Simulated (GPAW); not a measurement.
Entries from a set of simulations; values are calculated unless marked as measured.

**Dielectric function and optical constants of MoS2**

The structure is hexagonal, space group P6_3/mmc (No. 194). The conventional cell has a = 3.169 Å, b = 3.169 Å, c = 12.324 Å, α = 90.00°, β = 90.00°, γ = 120.00°. Nearest to Mo lie 6 S at 2.41 Å. S has 3 Mo at 2.41 Å nearest. Farther neighbours and most contacts between anions are not listed.

```yaml
method: DFT, LDA, plane-wave PAW (GPAW data sets), scalar-relativistic, RPA, optical limit (and 1 further level or step)
program: GPAW 26.7.0
settings_of_one_run: response mesh 12×12×3, line width 0.15 eV, local field cutoff 50 eV, cutoff 500 eV, RPA kernel
cost: 2 runs, 15 min in all on 1 thread of Arm Neoverse V1, shared host (the runs of this entry)
notes: The database entry behind the starting cell differs from later determinations by our own check (about 0.3 % long). In this version of GPAW the matrix elements of the optical limit are incomplete, which can lower ε − 1 by up to a tenth where first-row anions or d states rule, and shift it by more in d metals. Excitons and phonon-assisted transitions are missing; LDA gaps are as a rule too small, which pulls the onset down and ε∞ up. Distinct maxima of Im ε, read by a parabola through the highest points, lie at 2.94 eV (22), 4.04 eV (15) and 10.45 eV (4.1) for E ∥ x.
electronic_dielectric_constant_eps_infinity_mean_over_x_y_and_z_by_symmetry_where_fewer_were_run_rpa: 11.5
main_peak_of_im_epsilon_first_axis: 2.94 eV
```

At this level (LDA, RPA) MoS2 has a mean ε∞ = 11.5 and n = 3.86 at 1550 nm (E ∥ x), and Im ε peaks at 2.9 eV (E ∥ x). On the mesh the gap is 0.81 eV and the least direct gap 1.64 eV, so on this mesh the band edges lie at different points.

[Machine, clock and banner lines and Python warnings are left out of the logs.]

[Logs are printed without paths, hosts, clocks, repeated set-up lines and the standing remarks that a program may print on its own settings, such as how far it seeks lower states.]

[Hosts, paths, dates, database ids (printed as entryN), source tags and the programs' standing remarks are cut or masked in the printed files.]
